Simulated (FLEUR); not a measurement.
## TbSe: parallel and opposed starts

Does TbSe prefer parallel or opposed moments?

Calculated with FLEUR MaX-R8.1; PBE with U = 6 eV on Tb f; all-electron FLAPW, Dirac cores, scalar-relativistic bands.

## 1. The starting structure

It takes space group Fm-3m (No. 225, cubic). The conventional cell has a = 5.741 Å, b = 5.741 Å, c = 5.741 Å, α = 90.00°, β = 90.00°, γ = 90.00°. Tb has 6 Se at 2.87 Å nearest. Se has 6 Tb at 2.87 Å nearest. Farther neighbours and most contacts between anions are not listed.

Structure file:

```cif
data_structure
_symmetry_space_group_name_H-M 'P 1'
_symmetry_Int_Tables_number 1
_cell_length_a 4.0595
_cell_length_b 4.0595
_cell_length_c 4.0595
_cell_angle_alpha 60.000
_cell_angle_beta 60.000
_cell_angle_gamma 60.000
_cell_volume 47.30
loop_
_atom_site_label
_atom_site_type_symbol
_atom_site_fract_x
_atom_site_fract_y
_atom_site_fract_z
_atom_site_occupancy
Tb1 Tb 0.00000 0.00000 0.00000 1
Se2 Se 0.50000 0.50000 0.50000 1
```

## 2. Start 1: ferro +

The parallel start is the test of whether parallel moments hold. The U counters the self-interaction that shrinks the moments of a localised shell.

The file n_mmp_mat seeds the f occupations with whole cubic orbitals by Hund's first rule, so that the U acts from the first pass. inpgen writes inp.xml from crystal.txt; cutoffs, mixing, functional, smearing and local orbitals are then set in the file. The k list default-1 (kpts.xml, not shown) is a Γ-centred 6×6×6 mesh; where the ranks do not divide the number of points, some are split in two of half the weight.

The input, inp.xml:

```
<?xml version="1.0" encoding="UTF-8" standalone="no"?>
<fleurInput fleurInputVersion="0.39">
   <comment>
      TbSe
   </comment>
   <calculationSetup>
      <cutoffs Kmax="3.6" Gmax="10.8" GmaxXC="10.8" numbands="0"/>
      <scfLoop itmax="130" minDistance="0.0001" maxIterBroyd="15" imix="Anderson" alpha="0.05" precondParam="0.0" spinf="2.0" sdNocoIR="T"/>
      <coreElectrons ctail="T" frcor="F" kcrel="0" coretail_lmax="0"/>
      <xcFunctional name="pbe" relativisticCorrections="F"/>
      <magnetism jspins="2"/>
      <soc l_soc="F" theta="0.0" phi="0.0" spav="F"/>
      <expertModes spex="0" secvar="F"/>
      <geometryOptimization l_f="F" forcealpha="1.0" forcemix="BFGS" epsdisp="0.00001" epsforce="0.00001"/>
      <ldaU l_linMix="F" mixParam="0.05" spinf="1.0"/>
   </calculationSetup>
   <cell>
      <bzIntegration valenceElectrons="35.0" mode="hist" fermiSmearingEnergy="0.00183747">
         <kPointListSelection listName="default-1"/>
         <xi:include xmlns:xi="http://www.w3.org/2001/XInclude" href="kpts.xml"> </xi:include>
      </bzIntegration>
      <xi:include xmlns:xi="http://www.w3.org/2001/XInclude" href="sym.xml"> </xi:include>
      <bulkLattice scale="1.0">
         <bravaisMatrix>
            <row-1>    0.0000000000000000     5.4244588406642995     5.4244588406642995</row-1>
            <row-2>    5.4244588406642995     0.0000000000000000     5.4244588406642995</row-2>
            <row-3>    5.4244588406642995     5.4244588406642995     0.0000000000000000</row-3>
         </bravaisMatrix>
      </bulkLattice>
   </cell>
   <atomSpecies>
      <species name="Terbium (T6.001" element="Tb" atomicNumber="65">
         <mtSphere radius="2.64" gridPoints="873" logIncrement="0.015"/>
         <atomicCutoffs lmax="10" lnonsphr="8"/>
         <electronConfig flipSpins="F">
            <coreConfig>(1s1/2) (2s1/2) (2p1/2) (2p3/2) (3s1/2) (3p1/2) (3p3/2) (4s1/2) (3d3/2) (3d5/2) (4p1/2) (4p3/2) (4d3/2) (4d5/2)</coreConfig>
            <valenceConfig>(5s1/2) (5p1/2) (5p3/2) (6s1/2) (4f5/2) (4f7/2)</valenceConfig>
            <stateOccupation state="(4f5/2)" spinUp="3.0" spinDown="0.8571428571429"/>
            <stateOccupation state="(4f7/2)" spinUp="4.0" spinDown="1.1428571428571"/>
         </electronConfig>
         <energyParameters s="6" p="6" d="5" f="4"/>
         <ldaU l="3" U="6.0" J="0.0" l_amf="F"/>
         <lo type="SCLO" l="0" n="5" eDeriv="0"/>
         <lo type="SCLO" l="1" n="5" eDeriv="0"/>
      </species>
      <species name="Selenium (Se)" element="Se" atomicNumber="34">
         <mtSphere radius="2.64" gridPoints="873" logIncrement="0.014"/>
         <atomicCutoffs lmax="10" lnonsphr="8"/>
         <electronConfig flipSpins="F">
            <coreConfig>(1s1/2) (2s1/2) (2p1/2) (2p3/2) (3s1/2) (3p1/2) (3p3/2)</coreConfig>
            <valenceConfig>(4s1/2) (3d3/2) (3d5/2) (4p1/2) (4p3/2)</valenceConfig>
            <stateOccupation state="(4p1/2)" spinUp="0.666667" spinDown="0.666667"/>
            <stateOccupation state="(4p3/2)" spinUp="1.333333" spinDown="1.333333"/>
         </electronConfig>
         <energyParameters s="4" p="4" d="3" f="4"/>
      </species>
   </atomSpecies>
   <atomGroups>
      <atomGroup species="Terbium (T6.001">
         <relPos label="                   1">.0000000000 .0000000000 .0000000000</relPos>
         <force calculate="T" relaxXYZ="TTT"/>
      </atomGroup>
      <atomGroup species="Selenium (Se)">
         <relPos label="                   2">1.000/2.000 1.000/2.000 1.000/2.000</relPos>
         <force calculate="T" relaxXYZ="TTT"/>
      </atomGroup>
   </atomGroups>
   <output dos="F" band="F" slice="F">
      <bandDOS minEnergy="-.5*Htr" maxEnergy="0.5*Htr" sigma="0.015" storeEVData="T"/>
      <plotting iplot="0" polar="F">
         <plot TwoD="T" vec1="  1.0  0.0  0.0" vec2="  0.0  1.0  0.0" vec3="  0.0  0.0  1.0" zero="  0.0  0.0  0.0" file="plot"/>
      </plotting>
      <moessbauerParams electricFieldGradient="F" isomerShift="F" coreHyperfine="F" valenceHyperfine="F"/>
   </output>
</fleurInput>
```

The input, crystal.txt:

```
TbSe
&input film=F cartesian=F /
0.00000000000  2.87050000000  2.87050000000
2.87050000000  0.00000000000  2.87050000000
2.87050000000  2.87050000000  0.00000000000
1.8897261246
1.0 1.0 1.0

2
65 0.00000000000  0.00000000000  0.00000000000 : 6.001
34 0.50000000000  0.50000000000  0.50000000000

&kpt div1=6 div2=6 div3=6 gamma=T /
```

Started as:

```
> OMP_NUM_THREADS=1 inpgen -f crystal.txt > inpgen.log  # inp.xml is then edited as shown
> OMP_NUM_THREADS=1 mpirun -n 4 fleur_MPI > fleur.log
```

What it wrote:

```text
Welcome to FLEUR        (www.flapw.de)
      MaX-Release 8.1          (www.max-centre.eu)

 ========== k-point set info ==========
 Selected k-point list: default-1
 k-point list type: mesh
 6 x 6 x 6
 Number of k points: 16

 ------------Calculation Setup---------------------------
 Number of MPI-tasks      :            4
 Number of PE/node        :            4
 Number of OMP-threads    :            1
 k-points in parallel     :            4
 pe's per k-point         :            1
 No of k-point loops      :            4
 Eigenvalue solver        :       lapack
 Number of basis functions:          274
 Approximate size of matrices (H+S) per k-point:         0.001 GB
 --------------------------------------------------------
 Iteration:     1   Distance:      34.29105925 me/bohr^3
 Iteration:     2   Distance:      33.00915774 me/bohr^3
 Iteration:     3   Distance:      30.07454888 me/bohr^3
 Iteration:     4   Distance:      29.90855370 me/bohr^3
 Iteration:     5   Distance:      17.82438078 me/bohr^3
 Iteration:     6   Distance:       2.86393051 me/bohr^3
 Iteration:     7   Distance:       2.76380971 me/bohr^3
 Iteration:     8   Distance:       1.11848738 me/bohr^3
 Iteration:     9   Distance:       0.94515008 me/bohr^3
 Iteration:    10   Distance:       0.83629671 me/bohr^3
 Iteration:    11   Distance:       0.58411413 me/bohr^3
 Iteration:    12   Distance:       0.55664066 me/bohr^3
 Iteration:    13   Distance:       0.38198606 me/bohr^3
 Iteration:    14   Distance:       0.35614612 me/bohr^3
 Iteration:    15   Distance:       0.19103194 me/bohr^3
 Iteration:    16   Distance:       0.18214947 me/bohr^3
 Iteration:    17   Distance:       0.11802021 me/bohr^3
 Iteration:    18   Distance:       0.03128800 me/bohr^3
 Iteration:    19   Distance:       0.02488192 me/bohr^3
 Iteration:    20   Distance:       0.00548811 me/bohr^3
 Iteration:    21   Distance:       0.01173599 me/bohr^3
 Iteration:    22   Distance:       0.00052322 me/bohr^3
 Iteration:    23   Distance:       0.00011141 me/bohr^3
 Iteration:    24   Distance:       0.00008736 me/bohr^3

 ********************************************************************
 Run finished successfully
 Stop message:
   all done
 ********************************************************************

--- out.xml (last complete iteration) ---
<iteration numberForCurrentRun="   24" overallNumber="   24">
         [... left out ...]
         <bandgap value="0.0266418188" units="eV"/>
         <sumValenceSingleParticleEnergies value="-17.8017894818" units="Htr"/>
         <FermiEnergy value="0.4117800900" units="Htr"/>
         <valenceDensity>
            <mtCharges spin="1">
               <mtCharge atomType="1" total="11.4439044" s="1.0502777" p="2.9483557" d="0.4709876" f="6.9713648"/>
               <mtCharge atomType="2" total="7.6650255" s="0.8625187" p="1.7753871" d="5.0158970" f="0.0080901"/>
            </mtCharges>
            <mtCharges spin="2">
               <mtCharge atomType="1" total="5.4102841" s="1.0427396" p="2.9278874" d="0.3718752" f="1.0648668"/>
               <mtCharge atomType="2" total="7.6945381" s="0.8634940" p="1.8078162" d="5.0143393" f="0.0066106"/>
            </mtCharges>
            <spinDependentCharge spin="1" total="20.5340801" interstitial="1.4251502" mtSpheres="19.1089299"/>
            <spinDependentCharge spin="2" total="14.4659199" interstitial="1.3610977" mtSpheres="13.1048222"/>
            <totalCharge value="35.0000000000"/>
         </valenceDensity>
         [... left out ...]
         <allElectronCharges>
            <spinDependentCharge spin="1" total="52.5340801" interstitial="1.4251650" mtSpheres="51.1089151"/>
            <spinDependentCharge spin="2" total="46.4659199" interstitial="1.3611143" mtSpheres="45.1048056"/>
            <totalCharge value="98.9999999871"/>
         </allElectronCharges>
         <magneticMomentsInMTSpheres units="muBohr">
            <globalMagMoment atomType="1" vec="0.00000   0.00000   6.03362"/>
            <localMagMoment atomType="1" vec="0.00000   0.00000   6.03362"/>
            <globalMagMoment atomType="2" vec="0.00000   0.00000  -0.02951"/>
            <localMagMoment atomType="2" vec="0.00000   0.00000  -0.02951"/>
         </magneticMomentsInMTSpheres>
         <moessbauerParams unitsHFF="kG" unitsIS="e/bohr^3" unitsEFG="Htr/bohr^2">
         </moessbauerParams>
         <totalEnergy value="   -14149.4239947542" units="Htr">
            <sumOfEigenvalues value="    -8608.1427762078">
               <coreElectrons value="-8590.3409867260"/>
               <valenceElectrons value="-17.8017894818"/>
            </sumOfEigenvalues>
            <densityCoulombPotentialIntegral value="-23462.8154983935"/>
            <densityEffectivePotentialIntegral value="-23914.0635477166"/>
            <chargeDenXCDenIntegral value="-345.5813016366"/>
            <FockExchangeEnergyValence value="0.0000000000"/>
            <FockExchangeEnergyCore value="0.0000000000"/>
            <atomTypeDependentContributions atomType="1">
               <electronNucleiInteractionDifferentMTs value="14402.3118119168"/>
               <MadelungTerm value="-34.1874000227"/>
            </atomTypeDependentContributions>
            <atomTypeDependentContributions atomType="2">
               <electronNucleiInteractionDifferentMTs value="2932.9358916119"/>
               <MadelungTerm value="-9.7940208001"/>
            </atomTypeDependentContributions>
            <dftUCorrection value="-0.8734089218"/>
            <tkbTimesEntropy value="0.0001925352"/>
            <freeEnergy value="-14149.4241872894"/>
            <extrapolationTo0K value="-14149.4240910218"/>
         </totalEnergy>
         <ldaUDensityMatrix>
            <densityMatrixFor spin="1" atomType="1" uIndex="1" l="3" U="6.00000000" J="0.00000000">
               (+0.99670,+0.00000) (+0.00000,+0.00000) (+0.00000,+0.00000) (+0.00000,+0.00000) (+0.00136,+0.00000) (+0.00000,+0.00000) (+0.00000,+0.00000)
               (+0.00000,+0.00000) (+0.99410,+0.00000) (+0.00000,+0.00000) (+0.00000,+0.00000) (+0.00000,+0.00000) (+0.00084,+0.00000) (+0.00000,+0.00000)
               (+0.00000,+0.00000) (+0.00000,+0.00000) (+0.99600,+0.00000) (+0.00000,+0.00000) (+0.00000,+0.00000) (+0.00000,+0.00000) (+0.00136,+0.00000)
               (+0.00000,+0.00000) (+0.00000,+0.00000) (+0.00000,+0.00000) (+0.99776,+0.00000) (+0.00000,+0.00000) (+0.00000,+0.00000) (+0.00000,+0.00000)
               (+0.00136,+0.00000) (+0.00000,+0.00000) (+0.00000,+0.00000) (+0.00000,+0.00000) (+0.99600,+0.00000) (+0.00000,+0.00000) (+0.00000,+0.00000)
               (+0.00000,+0.00000) (+0.00084,+0.00000) (+0.00000,+0.00000) (+0.00000,+0.00000) (+0.00000,+0.00000) (+0.99410,+0.00000) (+0.00000,+0.00000)
               (+0.00000,+0.00000) (+0.00000,+0.00000) (+0.00136,+0.00000) (+0.00000,+0.00000) (+0.00000,+0.00000) (+0.00000,+0.00000) (+0.99670,+0.00000)
            </densityMatrixFor>
            <densityMatrixFor spin="2" atomType="1" uIndex="1" l="3" U="6.00000000" J="0.00000000">
               (+0.01455,+0.00000) (+0.00000,+0.00000) (+0.00000,+0.00000) (+0.00000,+0.00000) (+0.00737,+0.00000) (+0.00000,+0.00000) (+0.00000,+0.00000)
               (+0.00000,+0.00000) (+0.49700,+0.00000) (+0.00000,+0.00000) (+0.00000,+0.00000) (+0.00000,+0.00000) (-0.49196,+0.00000) (+0.00000,+0.00000)
               (+0.00000,+0.00000) (+0.00000,+0.00000) (+0.01075,+0.00000) (+0.00000,+0.00000) (+0.00000,+0.00000) (+0.00000,+0.00000) (+0.00737,+0.00000)
               (+0.00000,+0.00000) (+0.00000,+0.00000) (+0.00000,+0.00000) (+0.02026,+0.00000) (+0.00000,+0.00000) (+0.00000,+0.00000) (+0.00000,+0.00000)
               (+0.00737,+0.00000) (+0.00000,+0.00000) (+0.00000,+0.00000) (+0.00000,+0.00000) (+0.01075,+0.00000) (+0.00000,+0.00000) (+0.00000,+0.00000)
               (+0.00000,+0.00000) (-0.49196,+0.00000) (+0.00000,+0.00000) (+0.00000,+0.00000) (+0.00000,+0.00000) (+0.49700,+0.00000) (+0.00000,+0.00000)
               (+0.00000,+0.00000) (+0.00000,+0.00000) (+0.00737,+0.00000) (+0.00000,+0.00000) (+0.00000,+0.00000) (+0.00000,+0.00000) (+0.01455,+0.00000)
            </densityMatrixFor>
         </ldaUDensityMatrix>
         <ldaUDensityMatrixConvergence>
            <distance spin="1" distance="0.000000"/>
            <distance spin="2" distance="0.000005"/>
         </ldaUDensityMatrixConvergence>
         <densityConvergence units="me/bohr^3">
            <chargeDensity spin="1" distance="0.0000175324"/>
            <chargeDensity spin="2" distance="0.0000819739"/>
            <overallChargeDensity distance="0.0000801427"/>
            <spinDensity distance="0.0000873576"/>
         </densityConvergence>
      </iteration>
```

The job ended after 17 s (4 MPI ranks of Arm Neoverse V1, shared host; peak memory 0.24 GiB; 66 s of CPU time).

Numbers from this step:

* free energy: -385025.4467 eV
* program's band gap on this mesh (in a metal only a level spacing): 0.02664 eV
* magnetization: 6.068 μB
* final state: ferromagnetic
* largest moment: 6.034 μB

After 24 cycles the largest moment stands at 6.03 μB.

(Continued in part 2 of 3.)

[Logs and program files are shortened in this print: banners, set-up blocks, solver, clock and traceback lines can be left out without a mark of their own.]

[Logs are printed without paths, hosts, clocks, repeated set-up lines and the standing remarks that a program may print on its own settings, such as how far it seeks lower states.]

[Hosts, paths, dates, database ids (printed as entryN), source tags and the programs' standing remarks are cut or masked in the printed files.]

[Where a cell is said to come from a database of computed structures, the database is the Materials Project.]
